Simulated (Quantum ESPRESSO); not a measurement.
# Calculated records

**CdS (Hawleyite): zone-centre phonons**

The structure is cubic, space group F-43m (No. 216). Conventional cell: a = 5.760 Å, b = 5.760 Å, c = 5.760 Å, α = 90.00°, β = 90.00°, γ = 90.00°. Nearest to Cd lie 4 S at 2.49 Å. Nearest to S lie 4 Cd at 2.49 Å. Farther neighbours and most contacts between anions are not listed.

| Item | Value |
| --- | --- |
| method | DFT LDA, scalar-relativistic, plane waves, PseudoDojo norm-conserving pseudopotentials |
| program | Quantum ESPRESSO 7.5 |
| settings of one run | cutoff 112 Ry, 8×8×8 k-mesh, fixed occupations, response threshold 1.00e-18, field response on, q point (0, 0, 0) |
| notes | The field response is not converged in its k mesh. ε∞, the Born charges and what follows from them are probably not converged in the k mesh. These are harmonic frequencies at zero temperature: anharmonic shifts and linewidths and thermal expansion are left out. |
| space group after relaxation | F-43m |
| volume per atom | 23.9 Å³ |
| gap on the k-mesh | 0.942 eV |
| highest optical zone-centre mode (no LO-TO term) | 243.9 cm⁻¹ |
| highest mode moved by the LO-TO term (probably not converged in the k mesh) | 292.1 cm⁻¹ |
| mean high-frequency dielectric constant (probably not converged in the k mesh) | 7.56 |
| largest Born charge in size (third of the trace) (probably not converged in the k mesh) | 2.19 e |
| mean static dielectric constant (probably not converged in the k mesh) | 10.8 |
| imaginary optical modes at the zone centre (no q mesh in this session) | none |

At the LDA level the optical modes of CdS (Hawleyite) at the zone centre (no LO-TO term) lie at 244 cm⁻¹. Along the directions run, the highest mode that the macroscopic field moves lies at 292 cm⁻¹.

Measured cost of this study's runs, whether or not they are used above (LDA, CdS, 2 atoms), on shared hosts:

| program | run | k-mesh | cutoff | hardware | runs | wall time |
| --- | --- | --- | --- | --- | --- | --- |
| Quantum ESPRESSO's pw.x | SCF | 6×6×6 | 112 Ry | 8 MPI ranks of Arm Neoverse V1 | 1 | 5.7 s |
| Quantum ESPRESSO's pw.x | cell relaxation | 8×8×8 | 134 Ry | 8 MPI ranks of Arm Neoverse V1 | 1 | 61 s |
| Quantum ESPRESSO's pw.x | SCF | 8×8×8 | 112 Ry | 8 MPI ranks of Arm Neoverse V1 | 1 | 12 s |
| Quantum ESPRESSO's ph.x | phonons by linear response | 8×8×8 | 112 Ry | 8 MPI ranks of Arm Neoverse V1 | 1 | 5.6 min |
| Quantum ESPRESSO's dynmat.x | zone-centre modes, IR and Raman | 8×8×8 | 112 Ry | 1 thread of Arm Neoverse V1 | 2 | 0.45 s each |

Each time is that of one step. Some steps read the files of earlier runs, which need not all be listed here.

[Hosts, paths, dates, database ids (printed as entryN), source tags and the programs' standing remarks are cut or masked in the printed files.]
